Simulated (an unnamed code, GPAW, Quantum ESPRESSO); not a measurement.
# Bands by layer and vacuum level of the (111) face of bcc Li (12-atom slab), part 4 of 6

How far below the vacuum do the levels of the (111) face of bcc Li (12-atom slab) lie, and where along the normal do they sit?

unnamed code, Quantum ESPRESSO 7.5 and GPAW 26.7.0; DFT, PBE, plane-wave PAW, default files, scalar-relativistic (the session's first sound run).

So far, work function, upper face (eV): step 3 (relaxing the atoms) 2.93; step 4 (bands by layer) 2.91.

**6. Quantum ESPRESSO: planar potential**

Level of this step: DFT, PBE, plane waves, ultrasoft GBRV pseudopotentials, scalar-relativistic (Quantum ESPRESSO).

pp.x writes the bare plus Hartree potential and average.x takes its planar mean, whose flat part in the vacuum is the vacuum level.

Input file pp.in:

```
&inputpp
  prefix = 'pes'
  outdir = './tmp'
  filplot = 'v.dat'
  plot_num = 11
/
```

Input file average.in:

```
1
v.dat
1.0
400
3
3.779
```

Run with:

```console
$ OMP_NUM_THREADS=1 pp.x -in pp.in > pp.out
$ OMP_NUM_THREADS=1 average.x < average.in > average.out
```

What it wrote:

```text
[banner, memory and clock lines left out]
Program POST-PROC v.7.5 starts

          URL

     ./tmp/pes.save/

     IMPORTANT: XC functional enforced from input :
     Exchange-correlation= PBE
                           (   1   4   3   4   0   0   0)
     Any further DFT definition will be discarded
     Please, verify this is what you really want

     G-vector sticks info

     negative rho (up, down):  7.598E-07 0.000E+00

     Calling punch_plot, plot_num =  11
     Writing data to file  v.dat
     Message from routine chdens:
     namelist plot not found or invalid, exiting
```

Numbers from this step:

| Property | Result |
| --- | --- |
| work function, upper face | 2.909 eV |
| work function, lower face | 2.909 eV |

From the Fermi level. Planar mean, electrostatic potential against z:

z (Å), planar mean, electrostatic potential (eV) and a bar from the least value:
```
      0.0       2.91 ##############################
      0.5       2.91 ##############################
      1.0       2.91 ##############################
      1.5       2.91 ##############################
      2.0       2.91 ##############################
      2.5       2.91 ##############################
      3.0       2.90 ##############################
      3.5       2.89 ##############################
      4.0       2.85 ##############################
      4.5       2.77 #############################
      5.0       2.58 ###########################
      5.5       2.14 ########################
      6.0       1.20 ################
      6.5       0.12 ########
      7.0      -0.11 ######
      7.5      -0.37 ####
      8.0      -0.83 
      8.5      -0.39 ####
      9.0       0.01 #######
      9.5       0.02 #######
     10.0       0.01 #######
     10.5      -0.04 ######
     11.0      -0.07 ######
     11.5      -0.08 ######
     12.0      -0.09 ######
     12.5      -0.08 ######
     13.0      -0.08 ######
     13.5      -0.05 ######
     14.0      -0.01 #######
     14.5       0.01 #######
     15.0       0.01 #######
     15.5      -0.28 ####
     16.0      -0.83 
     16.5      -0.46 ###
     17.0      -0.10 ######
     17.5      -0.01 #######
     18.0       0.78 #############
     18.5       1.94 ######################
     19.0       2.49 ###########################
     19.5       2.73 #############################
     20.0       2.84 #############################
     20.5       2.88 ##############################
     21.0       2.90 ##############################
     21.5       2.90 ##############################
     22.0       2.91 ##############################
     22.5       2.91 ##############################
     23.0       2.91 ##############################
     23.5       2.91 ##############################
     24.0       2.91 ##############################
```

**7. Projected DOS and spectra**

projwfc.x splits the states by atom and shell, which the spectra need, since each shell has its own cross section.

Input file projwfc.in:

```
&projwfc
  prefix = 'pes'
  outdir = './tmp'
  filpdos = 'pes'
  ngauss = 0
  degauss = 0.01102
  DeltaE = 0.05
  Emin = -30.98
  Emax = 11.02
/
```

Run with:

```console
$ OMP_NUM_THREADS=1 mpirun -n 4 projwfc.x -in projwfc.in > projwfc.out
```

What it wrote:

```text
[banner, memory and clock lines left out]
Program PROJWFC v.7.5 starts

          URL

     ./tmp/pes.save/

     IMPORTANT: XC functional enforced from input :
     Exchange-correlation= PBE
                           (   1   4   3   4   0   0   0)
     Any further DFT definition will be discarded
     Please, verify this is what you really want

     negative rho (up, down):  7.598E-07 0.000E+00

     Gaussian broadening (read from input): ngauss,degauss=   0    0.011020

     Calling projwave ....
     one sub-group per band group will be used

     linear algebra parallelized on   4 procs

  Problem Sizes
  natomwfc =           60
  nx       =           30
  nbnd     =           35
  nkstot   =           19
  npwx     =         3772
  nkb      =          108

     Atomic states used for projection
     (read from pseudopotential files):

     state #   1: atom   1 (Li ), wfc  1 (l=0 m= 1)
     state #   2: atom   1 (Li ), wfc  2 (l=0 m= 1)
     state #   3: atom   1 (Li ), wfc  3 (l=1 m= 1)
     state #   4: atom   1 (Li ), wfc  3 (l=1 m= 2)
     state #   5: atom   1 (Li ), wfc  3 (l=1 m= 3)
     state #   6: atom   2 (Li ), wfc  1 (l=0 m= 1)
     state #   7: atom   2 (Li ), wfc  2 (l=0 m= 1)
     state #   8: atom   2 (Li ), wfc  3 (l=1 m= 1)
     state #   9: atom   2 (Li ), wfc  3 (l=1 m= 2)
     state #  10: atom   2 (Li ), wfc  3 (l=1 m= 3)
     state #  11: atom   3 (Li ), wfc  1 (l=0 m= 1)
     state #  12: atom   3 (Li ), wfc  2 (l=0 m= 1)
     state #  13: atom   3 (Li ), wfc  3 (l=1 m= 1)
     state #  14: atom   3 (Li ), wfc  3 (l=1 m= 2)
     state #  15: atom   3 (Li ), wfc  3 (l=1 m= 3)
     state #  16: atom   4 (Li ), wfc  1 (l=0 m= 1)
[...]
state #  53: atom  11 (Li ), wfc  3 (l=1 m= 1)
     state #  54: atom  11 (Li ), wfc  3 (l=1 m= 2)
     state #  55: atom  11 (Li ), wfc  3 (l=1 m= 3)
     state #  56: atom  12 (Li ), wfc  1 (l=0 m= 1)
     state #  57: atom  12 (Li ), wfc  2 (l=0 m= 1)
     state #  58: atom  12 (Li ), wfc  3 (l=1 m= 1)
     state #  59: atom  12 (Li ), wfc  3 (l=1 m= 2)
     state #  60: atom  12 (Li ), wfc  3 (l=1 m= 3)

 k =   0.0000000000  0.0000000000  0.0000000000
==== e(   1) =   -48.59571 eV ====
     psi = 0.491*[#   1]+0.491*[#  56]+0.002*[#   7]+0.002*[#  52]+0.002*[#   8]
          +0.002*[#  53]+0.002*[#  13]+0.002*[#  48]+0.001*[#  18]+0.001*[#  43]

    |psi|^2 = 1.000
==== e(   2) =   -48.59571 eV ====
     psi = 0.491*[#   1]+0.491*[#  56]+0.002*[#   7]+0.002*[#  52]+0.002*[#   8]
          +0.002*[#  53]+0.002*[#  13]+0.002*[#  48]+0.001*[#  18]+0.001*[#  43]

    |psi|^2 = 1.000
==== e(   3) =   -47.84004 eV ====
     psi = 0.489*[#   6]+0.489*[#  51]+0.002*[#  12]+0.002*[#  47]+0.002*[#   2]
          +0.002*[#  57]+0.001*[#  23]+0.001*[#  38]+0.001*[#   3]+0.001*[#   7]
          +0.001*[#  18]+0.001*[#  43]+0.001*[#  52]+0.001*[#  58]
    |psi|^2 = 1.000
==== e(   4) =   -47.84004 eV ====
     psi = 0.488*[#   6]+0.488*[#  51]+0.002*[#  12]+0.002*[#  23]+0.002*[#  38]
          +0.002*[#  47]+0.002*[#   2]+0.002*[#  57]+0.001*[#  18]+0.001*[#  43]
          +0.001*[#   3]+0.001*[#   7]+0.001*[#  52]+0.001*[#  58]
    |psi|^2 = 1.000
==== e(   5) =   -47.60838 eV ====
     psi = 0.474*[#  11]+0.474*[#  46]+0.009*[#  21]+0.009*[#  36]+0.006*[#  26]
          +0.006*[#  31]+0.003*[#   7]+0.003*[#  52]+0.002*[#  17]+0.002*[#  42]
          +0.001*[#   3]+0.001*[#  58]
    |psi|^2 = 1.000
==== e(   6) =   -47.60825 eV ====
     psi = 0.484*[#  11]+0.484*[#  46]+0.002*[#   7]+0.002*[#  21]+0.002*[#  36]
          +0.002*[#  52]+0.002*[#  28]+0.002*[#  33]+0.001*[#  12]+0.001*[#  17]
          +0.001*[#  18]+0.001*[#  26]+0.001*[#  31]+0.001*[#  42]+0.001*[#  43]
          +0.001*[#  47]
    |psi|^2 = 1.000
==== e(   7) =   -47.60082 eV ====
     psi = 0.383*[#  21]+0.383*[#  36]+0.085*[#  26]+0.085*[#  31]+0.014*[#  11]
          +0.014*[#  46]+0.005*[#  18]+0.005*[#  43]+0.003*[#  23]+0.003*[#  38]
          +0.002*[#  27]+0.002*[#  32]+0.002*[#  17]+0.002*[#  42]+0.002*[#  13]
          +0.002*[#  48]+0.001*[#   8]+0.001*[#  12]+0.001*[#  47]+0.001*[#  53]

    |psi|^2 = 1.000
==== e(   8) =   -47.59594 eV ====
     psi = 0.458*[#  21]+0.458*[#  36]+0.025*[#  26]+0.025*[#  31]+0.005*[#  28]
          +0.005*[#  33]+0.004*[#  11]+0.004*[#  46]+0.002*[#  22]+0.002*[#  37]
          +0.001*[#   8]+0.001*[#  13]+0.001*[#  48]+0.001*[#  53]
    |psi|^2 = 1.000
==== e(   9) =   -47.58666 eV ====
     psi = 0.394*[#  26]+0.394*[#  31]+0.096*[#  21]+0.096*[#  36]+0.004*[#  22]
          +0.004*[#  37]+0.002*[#  23]+0.002*[#  38]+0.001*[#  18]+0.001*[#  43]

    |psi|^2 = 1.000
==== e(  10) =   -47.57899 eV ====
     psi = 0.465*[#  26]+0.465*[#  31]+0.026*[#  21]+0.026*[#  36]+0.006*[#  27]
          +0.006*[#  32]+0.001*[#  22]+0.001*[#  37]
    |psi|^2 = 1.000
==== e(  11) =   -47.47637 eV ====
     psi = 0.486*[#  16]+0.486*[#  41]+0.003*[#  28]+0.003*[#  33]+0.002*[#  17]
          +0.002*[#  42]+0.001*[#  23]+0.001*[#  38]+0.001*[#  12]+0.001*[#  47]
          +0.001*[#  22]+0.001*[#  37]
    |psi|^2 = 1.000
==== e(  12) =   -47.47635 eV ====
     psi = 0.488*[#  16]+0.488*[#  41]+0.002*[#  22]+0.002*[#  37]+0.002*[#  12]
          +0.002*[#  17]+0.002*[#  42]+0.002*[#  47]+0.001*[#  13]+0.001*[#  48]

    |psi|^2 = 1.000
==== e(  13) =    -4.32466 eV ====
     psi = 0.113*[#  27]+0.113*[#  32]+0.105*[#  22]+0.105*[#  37]+0.088*[#  17]
          +0.088*[#  42]+0.065*[#  12]+0.065*[#  47]+0.050*[#   7]+0.050*[#  52]
          +0.029*[#   2]+0.029*[#  57]+0.011*[#   3]+0.011*[#  58]+0.010*[#   8]
[...]
+0.001*[#  38]+0.001*[#  51]
    |psi|^2 = 1.000
==== e(  14) =    -3.91966 eV ====
     psi = 0.089*[#   7]+0.089*[#  52]+0.088*[#  12]+0.088*[#  47]+0.069*[#  17]
[...]
+0.001*[#   1]+0.001*[#  56]
    |psi|^2 = 0.999
==== e(  15) =    -3.16838 eV ====
     psi = 0.105*[#  18]+0.105*[#  43]+0.079*[#   2]+0.079*[#  57]+0.072*[#  23]
[...]
+0.002*[#  17]+0.002*[#  42]+0.001*[#  21]+0.001*[#  36]
    |psi|^2 = 0.999
==== e(  16) =    -2.23191 eV ====
     psi = 0.123*[#  13]+0.123*[#  48]+0.095*[#   8]+0.095*[#  53]+0.083*[#   2]
[...]
|psi|^2 = 0.999
[...]
+0.001*[#  46]
[...]
+0.002*[#  37]
[...]
+0.011*[#   4]+0.011*[#   5]+0.011*[#  59]+0.011*[#  60]
[...]
+0.011*[#   4]+0.011*[#   5]+0.011*[#  59]+0.011*[#  60]
[...]
+0.012*[#  19]+0.012*[#  20]+0.012*[#  44]+0.012*[#  45]
[...]
+0.012*[#  19]+0.012*[#  20]+0.012*[#  44]+0.012*[#  45]
[...]
+0.027*[#  13]+0.027*[#  48]+0.001*[#  17]+0.001*[#  42]
[...]
+0.008*[#  13]+0.008*[#  48]+0.001*[#   2]+0.001*[#  57]
[...]
+0.004*[#  19]+0.004*[#  20]+0.004*[#  44]+0.004*[#  45]
[...]
+0.004*[#  19]+0.004*[#  20]+0.004*[#  44]+0.004*[#  45]
[...]
k =   0.0000000000  0.0962250449  0.0000000000
[...]
+0.001*[#  52]
[...]
+0.001*[#  43]+0.001*[#  52]+0.001*[#   3]+0.001*[#  58]
[...]
+0.001*[#   3]
[...]
+0.001*[#  43]
[...]
+0.002*[#  48]+0.001*[#   8]+0.001*[#  53]
[...]
+0.001*[#   8]+0.001*[#  13]+0.001*[#  48]+0.001*[#  53]
[...]
+0.006*[#  32]
[...]
+0.001*[#  37]+0.001*[#  47]
[...]
+0.001*[#  54]+0.001*[#  55]
[...]
+0.002*[#  60]+0.001*[#   1]+0.001*[#  56]
[...]
+0.002*[#  16]+0.002*[#  41]+0.002*[#  12]+0.002*[#  47]
[...]
+0.002*[#  59]+0.002*[#  60]+0.001*[#  12]+0.001*[#  47]
[...]
+0.002*[#  52]
[...]
+0.002*[#   7]+0.002*[#  52]
[...]
+0.002*[#  50]+0.001*[#   7]+0.001*[#  52]
[...]
+0.001*[#  43]
[...]
+0.001*[#  47]
[...]
+0.002*[#  47]
[...]
+0.001*[#  45]
[...]
+0.001*[#  57]
[...]
k =   0.0000000000  0.1924500897  0.0000000000
[...]
+0.001*[#  18]+0.001*[#  43]
[...]
+0.001*[#  12]+0.001*[#  47]
[...]
+0.001*[#  26]+0.001*[#  31]
[...]
+0.001*[#  48]+0.001*[#  53]
[...]
+0.001*[#   8]+0.001*[#  53]
[...]
+0.006*[#  32]
[...]
+0.002*[#  42]+0.001*[#  23]+0.001*[#  38]
[...]
+0.001*[#  37]+0.001*[#  12]+0.001*[#  47]
[...]
+0.001*[#  38]
[...]
+0.001*[#   1]+0.001*[#  56]
[...]
+0.001*[#  47]
[...]
+0.001*[#  59]+0.001*[#  60]
[...]
+0.002*[#  17]+0.002*[#  42]
[...]
+0.002*[#  30]+0.002*[#  34]+0.002*[#  35]
[...]
+0.003*[#  38]+0.002*[#  22]+0.002*[#  37]
[...]
+0.002*[#  33]+0.002*[#  17]+0.002*[#  42]
[...]
k =   0.0000000000  0.2886751346  0.0000000000
[...]
+0.001*[#  44]+0.001*[#  45]+0.001*[#  52]
[...]
+0.001*[#   8]+0.001*[#  53]
[...]
+0.001*[#  30]+0.001*[#  34]+0.001*[#  35]
[...]
+0.003*[#  47]+0.001*[#  26]+0.001*[#  31]
[...]
+0.001*[#  15]+0.001*[#  49]+0.001*[#  50]
[...]
+0.006*[#  20]+0.006*[#  44]+0.006*[#  45]
[...]
+0.001*[#  30]+0.001*[#  34]+0.001*[#  35]
[...]
k =   0.0000000000  0.3849001794  0.0000000000
[...]
+0.001*[#   1]+0.001*[#  56]
[...]
+0.003*[#  17]+0.003*[#  42]
[...]
+0.002*[#  35]+0.002*[#  42]
[...]
+0.004*[#  10]+0.004*[#  54]+0.004*[#  55]
[...]
+0.003*[#  39]+0.003*[#  40]
[...]
k =   0.0000000000  0.4811252243  0.0000000000
[...]
+0.001*[#  44]+0.001*[#  45]
[...]
+0.002*[#  18]+0.002*[#  43]+0.001*[#   6]+0.001*[#  51]
[...]
+0.002*[#  21]+0.002*[#  36]+0.001*[
[... cut ...]
[...]
+0.001*[#  21]+0.001*[#  36]
[...]
+0.001*[#  31]+0.001*[#  21]+0.001*[#  36]
[...]
+0.001*[#  47]
[...]
+0.003*[#  45]+0.001*[#  17]+0.001*[#  42]
[...]
+0.004*[#  50]
[...]
+0.001*[#  17]+0.001*[#  42]
[...]
+0.003*[#  18]+0.003*[#  43]+0.002*[#  12]+0.002*[#  47]
[...]
+0.002*[#  34]+0.002*[#  35]+0.002*[#  13]+0.002*[#  48]
[...]
+0.003*[#  55]
[...]
+0.004*[#  55]+0.002*[#  18]+0.002*[#  43]
[...]
+0.003*[#  33]
[...]
+0.003*[#  10]+0.003*[#  54]+0.003*[#  55]
[...]
+0.002*[#   5]+0.002*[#  59]+0.002*[#  60]
[...]
+0.002*[#  45]
[...]
+0.002*[#  19]+0.002*[#  20]+0.002*[#  44]+0.002*[#  45]
[...]
+0.005*[#  20]+0.005*[#  44]+0.005*[#  45]
[...]
k =   0.1666666667 -0.5773502692  0.0000000000
[...]
+0.002*[#  59]+0.002*[#  60]+0.002*[#  23]+0.002*[#  38]
[...]
+0.002*[#  59]+0.002*[#  60]+0.002*[#  23]+0.002*[#  38]
[...]
+0.002*[#  44]+0.002*[#  45]+0.001*[#  26]+0.001*[#  31]
[...]
+0.001*[#  33]
    |psi|^2 = 1.000
==== e(   7) =   -47.59821 eV ====
     psi = 0.478*[#  21]+0.478*[#  36]+0.004*[#  29]+0.004*[#  30]+0.004*[#  34]
[...]
+0.002*[#  53]+0.001*[#  23]+0.001*[#  38]
    |psi|^2 = 1.000
==== e(   8) =   -47.59501 eV ====
     psi = 0.483*[#  21]+0.483*[#  36]+0.005*[#  26]+0.005*[#  31]+0.003*[#  22]
[...]
+0.002*[#  45]+0.002*[#  53]
    |psi|^2 = 1.000
==== e(   9) =   -47.58570 eV ====
     psi = 0.478*[#  26]+0.478*[#  31]+0.005*[#  21]+0.005*[#  36]+0.003*[#  24]
[...]
+0.002*[#  43]+0.001*[#  11]+0.001*[#  46]
    |psi|^2 = 1.000
==== e(  10) =   -47.58335 eV ====
     psi = 0.483*[#  26]+0.483*[#  31]+0.005*[#  21]+0.005*[#  36]+0.003*[#  27]
[...]
+0.001*[#  46]
    |psi|^2 = 1.000
==== e(  11) =   -47.47667 eV ====
     psi = 0.485*[#  16]+0.485*[#  41]+0.002*[#  17]+0.002*[#  42]+0.002*[#  14]
[...]
+0.001*[#  58]
    |psi|^2 = 1.000
==== e(  12) =   -47.47666 eV ====
     psi = 0.486*[#  16]+0.486*[#  41]+0.002*[#  17]+0.002*[#  42]+0.002*[#  24]
[...]
+0.002*[#  49]+0.002*[#  50]+0.001*[#   3]+0.001*[#  58]
    |psi|^2 = 1.000
==== e(  13) =    -2.66179 eV ====
     psi = 0.065*[#  29]+0.065*[#  30]+0.065*[#  34]+0.065*[#  35]+0.060*[#  22]
[...]
+0.009*[#  60]+0.007*[#  21]+0.007*[#  36]+0.006*[#  12]+0.006*[#  24]
          +0.006*[#  25]+0.006*[#  39]+0.006*[#  40]+0.006*[#  47]+0.005*[#   2]
          +0.005*[#  57]+0.003*[#   3]+0.003*[#   9]+0.003*[#  10]+0.003*[#  54]
          +0.003*[#  55]+0.003*[#  58]+0.002*[#   6]+0.002*[#  13]+0.002*[#  48]
          +0.002*[#  51]+0.002*[#  16]+0.002*[#  26]+0.002*[#  31]+0.002*[#  41]

    |psi|^2 = 0.999
==== e(  14) =    -2.65785 eV ====
     psi = 0.076*[#  24]+0.076*[#  25]+0.076*[#  39]+0.076*[#  40]+0.047*[#  27]
          +0.047*[#  32]+0.040*[#  17]+0.040*[#  42]+0.034*[#   9]+0.034*[#  10]
          +0.034*[#  54]+0.034*[#  55]+0.026*[#  29]+0.026*[#  30]+0.026*[#  34]
          +0.026*[#  35]+0.024*[#  12]+0.024*[#  47]+0.018*[#  14]+0.018*[#  15]
          +0.018*[#  49]+0.018*[#  50]+0.018*[#  19]+0.018*[#  20]+0.018*[#
```

This step gave:

```
share of occupied states in no projected shell : 0.0017 of the occupied states in the window
DOS at the Fermi level                         : 6.047 states/eV/cell
```

(Continued in part 5 of 6.)

[Logs are printed without paths, hosts, clocks, repeated set-up lines and the standing remarks that a program may print on its own settings, such as how far it seeks lower states.]

[Hosts, paths, dates, database ids (printed as entryN), source tags and the programs' standing remarks are cut or masked in the printed files.]

[Maps of the electrostatic potential energy from the unnamed code leave out the sawtooth potential of an applied field or a dipole correction, so their vacuum need not be flat; work functions include it.]
